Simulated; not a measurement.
# RaF2 (Fm-3m): phonon inputs changed

Aim: a phonon run on RaF2 (Fm-3m) at the usual settings, then tests of other inputs against it.

Program: an electronic-structure code. Level of theory: DFT PBEsol, scalar-relativistic, plane waves, PAW. Results are calculated unless marked as measured.

Most raw output is cut from this account.

The database entry behind the starting cell is an old determination (1936), so it need not match the best structure at ambient conditions.

### 1. Set-up

The structure is cubic, space group Fm-3m (No. 225). The conventional cell has a = 6.368 Å, b = 6.368 Å, c = 6.368 Å, α = 90.00°, β = 90.00°, γ = 90.00°. Nearest to Ra lie 8 F at 2.76 Å. F has 4 Ra at 2.76 Å nearest. Farther neighbours and most contacts between anions are not listed.

### 2. Linear response at the zone centre

The zone centre comes first: it holds the modes that light can see, as far as symmetry allows. The response to a homogeneous field gives the Born charges and the dielectric tensor.

The input, input.yaml:

```yaml
crystal:
  lattice:
    - [0.0, 3.184, 3.184]
    - [3.184, 0.0, 3.184]
    - [3.184, 3.184, 0.0]
  atoms:
    - { symbol: Ra, position: [0.0, 0.0, 0.0] }
    - { symbol: F, position: [0.25, 0.25, 0.25] }
    - { symbol: F, position: [0.75, 0.75, 0.75] }
kpoints:
  mp_grid: { grid: [8, 8, 8] }
hamiltonian:
  xc: pbesol
scf:
  occupations: { method: fixed }
output:
  eigenvalues: true
phonons:
  method: dfpt
  dielectric: true
  rigid_motions: translations
```

Started as:

```bash
> dft run input.yaml --threads 8 --pin off --max-ram 16384MiB --backend cpu --events-out ev --progress --plain --runs-dir out
```

Wall time 8.4 s (8 threads of Intel Xeon 6975P-C (Granite Rapids), shared host); peak memory 1.3 GiB.

This step gave:

```
gap on the k-mesh                                       : 5.941 eV
volume per atom                                         : 21.52 Å³
sum-rule residual before enforcement                    : 1.27e-4 eV/Å²
miss of the charge sum rule                             : 7.65e-6 e
point group                                             : m-3m
highest optical mode at the zone centre (no LO-TO term) : 221.3 cm⁻¹
lowest optical zone-centre mode                         : 158.7 cm⁻¹
mean high-frequency dielectric constant                 : 2.427
largest Born charge (third of the trace)                : 2.640 e
mean static dielectric constant                         : 8.911
top of the zone-centre spectrum with the field          : 304.1 cm⁻¹
```

Without the LO-TO term. Patterns of degenerate modes are one choice out of their space. Modes at Γ, with each element's share of the kinetic energy:

```csv
mode,frequency (cm⁻¹),symmetry,Ra %,F %
1,0.0,acoustic,86,14
2,0.0,acoustic,86,14
3,0.0,acoustic,86,14
4,158.7,T1u,14,86
5,158.7,T1u,14,86
6,158.7,T1u,14,86
7,221.3,T2g,0,100
8,221.3,T2g,0,100
9,221.3,T2g,0,100
```

Displacements in mode 4 (158.7 cm⁻¹), the largest set to 1:
```
Ra1  0.00 -0.01 -0.17
F2   0.00  0.08  1.00
F3   0.00  0.08  1.00
```

Displacements in mode 9 (221.3 cm⁻¹), the largest set to 1:
```
Ra1  0.00  0.00  0.00
F2  -0.09  0.78  1.00
F3   0.09 -0.78 -1.00
```

Before it was imposed, the acoustic sum rule was missed by 1.3e-4 eV/Å² and the charge sum rule by 7.6e-6 e. Small misses are needed for a sound result but don't prove that mesh and cutoff are converged. The lowest optical mode is real, 159 cm⁻¹.

### 3. Phonons on a q mesh

Stability and thermal properties need the whole zone. Linear response on a 4×4×4 q mesh gives force constants as far as a supercell of that size would, and the tensors from the zone-centre run are typed in so that the long-range dipole term is interpolated apart.

input.yaml, the sections that differ from step 2:

```yaml
phonons:
  method: dfpt
  qmesh: [4, 4, 4]
  temperatures: { t_max: 400, t_step: 50 }
  qpath:
    path:
      - [[0.0, 0.0, 0.0], [0.5, 0.0, 0.5], [0.625, 0.25, 0.625]]
      - [[0.375, 0.375, 0.75], [0.0, 0.0, 0.0], [0.5, 0.5, 0.5], [0.5, 0.25, 0.75], [0.5, 0.0, 0.5]]
    npoints: 10
  non_analytic_term:
    high_frequency_dielectric_tensor: [[2.427, 0.0, 0.0], [0.0, 2.427, 0.0], [0.0, 0.0, 2.427]]
    born_effective_charges:
      - { species: Ra, tensor: [[2.6402, 0.0, 0.0], [0.0, 2.6402, 0.0], [0.0, 0.0, 2.6402]] }
      - { species: F, tensor: [[-1.3201, 0.0, 0.0], [0.0, -1.3201, 0.0], [0.0, 0.0, -1.3201]] }
      - { species: F, tensor: [[-1.3201, 0.0, 0.0], [0.0, -1.3201, 0.0], [0.0, 0.0, -1.3201]] }
    source: "zone-centre run at this cell"
# crystal, kpoints, hamiltonian, scf, output: as in step 2
```

Elapsed: 83 s, on 8 threads; peak memory 2.7 GiB.

This step gave:

* sum-rule residual before enforcement: 1.28e-4 eV/Å²
* lowest frequency on the path: 0 cm⁻¹
* highest frequency on the path or at a solved wavevector: 304.1 cm⁻¹
* mean frequency: 157.5 cm⁻¹
* Debye temperature (second moment): 321 K
* logarithmic mean frequency: 137.7 cm⁻¹
* lowest mode on the q mesh (acoustic modes at Γ apart): 36.19 cm⁻¹
* zero-point energy per atom: 29.29 meV
* heat capacity at 300 K: 23.59 J/(mol atoms K)
* vibrational entropy at 300 K: 36 J/(mol atoms K)
* edges of the widest gap between branches, on path and mesh: 221.3, 268.6 cm⁻¹

Frequencies (cm⁻¹) solved at each irreducible wavevector; negative means imaginary. Frequencies by wavevector, by row:

```csv
q in reciprocal lattice units,star,mode 1,mode 2,mode 3,mode 4,mode 5,mode 6,mode 7,mode 8,mode 9
0 0 0,1,0,0,0,158.7,158.7,158.7,221.3,221.3,221.3
0 0 0.25,8,36.2,36.2,74,164.9,164.9,206.8,212.6,212.6,289.3
0 0 -0.5,4,50.3,50.3,107.5,173.4,173.4,196.3,201.4,201.4,268.6
0 0.25 0.25,6,46,46,81.4,158.1,158.1,186.8,213.8,213.8,300.2
0 0.25 -0.5,24,60,74.5,102.9,158.1,165.4,168.4,201.1,210.7,283.6
0 0.25 -0.25,12,52.4,71.7,94.3,155.8,177.4,181.7,193.6,218.3,279.8
0 -0.5 -0.5,3,68.8,68.8,115.6,135.9,163.3,163.3,200.5,200.5,295.6
0.25 -0.5 -0.25,6,71.7,94.5,94.5,141,159.1,183.5,183.5,217.4,281.4
```

Symmetry leaves 8 wavevectors to solve. The lowest mode among them, the acoustic zeros apart, lies at q = (0, 0, 0.25) and is real, 36.2 cm⁻¹.

### 4. Test: Raman on, field off

The change under test: Raman on, field off. Against the base run the input also has no q mesh and a cap on SCF iterations.

input.yaml, the sections that differ from step 3:

```yaml
scf:
  occupations: { method: fixed }
  max_iter: 100
phonons:
  method: dfpt
  dielectric: false
  raman: true
# crystal, kpoints, hamiltonian, output: as in step 3
```

Wall time 0.02 s (8 threads); peak memory 0.042 GiB.

The program refused the input before any cycle.

The program's message: “Error: invalid value for `phonons.raman`: set without dielectric: true under method: dfpt — Raman tensors are formed of the response to a field; remove raman, or set dielectric: true”

The fault put into the input: Raman tensors without the field response.

### 5. Test: first element's mass doubled

The change under test: first element's mass doubled. Force constants stay, and frequencies scale with the masses. Against the base run the input also has a 2×2×2 q mesh and no typed dielectric and Born tensors.

input.yaml, the sections that differ from step 4:

```yaml
scf:
  occupations: { method: fixed }
phonons:
  method: dfpt
  qmesh: [2, 2, 2]
  temperatures: { t_max: 400, t_step: 50 }
  qpath:
    path:
      - [[0.0, 0.0, 0.0], [0.5, 0.0, 0.5], [0.625, 0.25, 0.625]]
      - [[0.375, 0.375, 0.75], [0.0, 0.0, 0.0], [0.5, 0.5, 0.5], [0.5, 0.25, 0.75], [0.5, 0.0, 0.5]]
    npoints: 10
  masses: [{ species: Ra, mass: 452.051 }]
# crystal, kpoints, hamiltonian, output: as in step 4
```

Run time: 18 s. Hardware: 8 threads; peak memory 1.4 GiB.

Numbers from this step:

- miss of the charge sum rule: 8.72e-6 e
- highest frequency on the path or at a solved wavevector: 295.6 cm⁻¹
- mean frequency: 150.5 cm⁻¹
- Debye temperature (second moment): 314 K
- logarithmic mean frequency: 124.1 cm⁻¹
- lowest optical zone-centre mode: 152.9 cm⁻¹
- top of the zone-centre spectrum with the field: 293.0 cm⁻¹
- lowest mode on the q mesh (acoustic modes at Γ apart): 36.06 cm⁻¹
- zero-point energy per atom: 27.99 meV
- heat capacity at 300 K: 23.64 J/(mol atoms K)
- vibrational entropy at 300 K: 38.56 J/(mol atoms K)
- edges of the widest gap between branches, on path and mesh: 81.8, 135.9 cm⁻¹

Frequencies (cm⁻¹) solved at each irreducible wavevector; negative means imaginary. Frequencies by wavevector, by row:

```csv
q in reciprocal lattice units,star,mode 1,mode 2,mode 3,mode 4,mode 5,mode 6,mode 7,mode 8,mode 9
0 0 0,1,0,0,0,152.9,152.9,152.9,221.3,221.3,221.3
0 0 -0.5,4,36.1,36.1,76.8,171,171,194.2,201.4,201.4,268.6
0 -0.5 -0.5,3,48.7,48.7,81.8,135.9,163.3,163.3,199.9,199.9,295.6
```

With first element's mass doubled the modes at Γ move by up to 5.8 cm⁻¹.

### 6. Test: a typed displacement of 0.08 Å

The change under test: a typed displacement of 0.08 Å. A short step drowns in force noise and a long one picks up anharmonic terms. Against the base run the input also has finite displacements, to which this key belongs, in place of linear response, in a 2×2×2 supercell and no typed dielectric and Born tensors.

Edit input.yaml of step 5 so:

```diff
@@ -18,4 +18,4 @@
 phonons:
-  method: dfpt
-  qmesh: [2, 2, 2]
+  method: fd
+  supercell: [2, 2, 2]
   temperatures: { t_max: 400, t_step: 50 }
@@ -26,2 +26,2 @@
     npoints: 10
-  masses: [{ species: Ra, mass: 452.051 }]
+  amplitude: 0.08
```

It took 33 s on 8 threads; peak memory 5.6 GiB.

This step gave:

- atoms in the supercell: 24
- sum-rule residual before enforcement: 0.003819 eV/Å²
- miss of the charge sum rule: 8.71e-6 e
- highest frequency on the path or at a solved wavevector: 304.1 cm⁻¹
- mean frequency: 158.2 cm⁻¹
- Debye temperature (second moment): 321 K
- logarithmic mean frequency: 139.3 cm⁻¹
- highest optical mode at the zone centre (no LO-TO term): 221.6 cm⁻¹
- lowest optical zone-centre mode: 158.8 cm⁻¹
- top of the zone-centre spectrum with the field: 304.1 cm⁻¹
- zero-point energy per atom: 29.42 meV
- heat capacity at 300 K: 23.58 J/(mol atoms K)
- vibrational entropy at 300 K: 35.69 J/(mol atoms K)

Without the LO-TO term. Patterns of degenerate modes are one choice out of their space. Modes at Γ, with each element's share of the kinetic energy:

```csv
mode,frequency (cm⁻¹),symmetry,Ra %,F %
1,0.0,acoustic,86,14
2,0.0,acoustic,86,14
3,0.0,acoustic,86,14
4,158.8,T1u,14,86
5,158.8,T1u,14,86
6,158.8,T1u,14,86
7,221.6,T2g,0,100
8,221.6,T2g,0,100
9,221.6,T2g,0,100
```

With finite displacements and a typed displacement of 0.08 Å in place of linear response, the modes at Γ move by up to 0.3 cm⁻¹.

### 7. Summary of results

- highest optical mode at the zone centre (no LO-TO term), base: 221 cm⁻¹
- lowest optical zone-centre mode, base: 159 cm⁻¹
- highest optical mode at the zone centre (no LO-TO term), first element's mass doubled: 221 cm⁻¹
- lowest optical zone-centre mode, first element's mass doubled: 153 cm⁻¹
- highest optical mode at the zone centre (no LO-TO term), a typed displacement of 0.08 Å: 222 cm⁻¹
- lowest optical zone-centre mode, a typed displacement of 0.08 Å: 159 cm⁻¹

In words: Of the tests that ran, the largest move (5.8 cm⁻¹) comes with first element's mass doubled. With Raman on, field off the run was refused at the start: Raman tensors without the field response. With first element's mass doubled the modes at Γ move by up to 5.8 cm⁻¹. With finite displacements and a typed displacement of 0.08 Å in place of linear response, the modes at Γ move by up to 0.3 cm⁻¹. The volume was held at that of the database entry and not relaxed, so the modes belong to a cell under -0.96 GPa at this level. The program warns that the interpolation holds no quadrupole term, so branches close to Γ can be off in this crystal. Spin-orbit coupling is left out, which can matter for the heavy elements here. These are harmonic frequencies at zero temperature: anharmonic shifts, linewidths and thermal expansion are left out.

[Logs are printed without paths, hosts, clocks, repeated set-up lines and the standing remarks that a program may print on its own settings, such as how far it seeks lower states.]

[Hosts, paths, dates, database ids (printed as entryN), source tags and the programs' standing remarks are cut or masked in the printed files.]
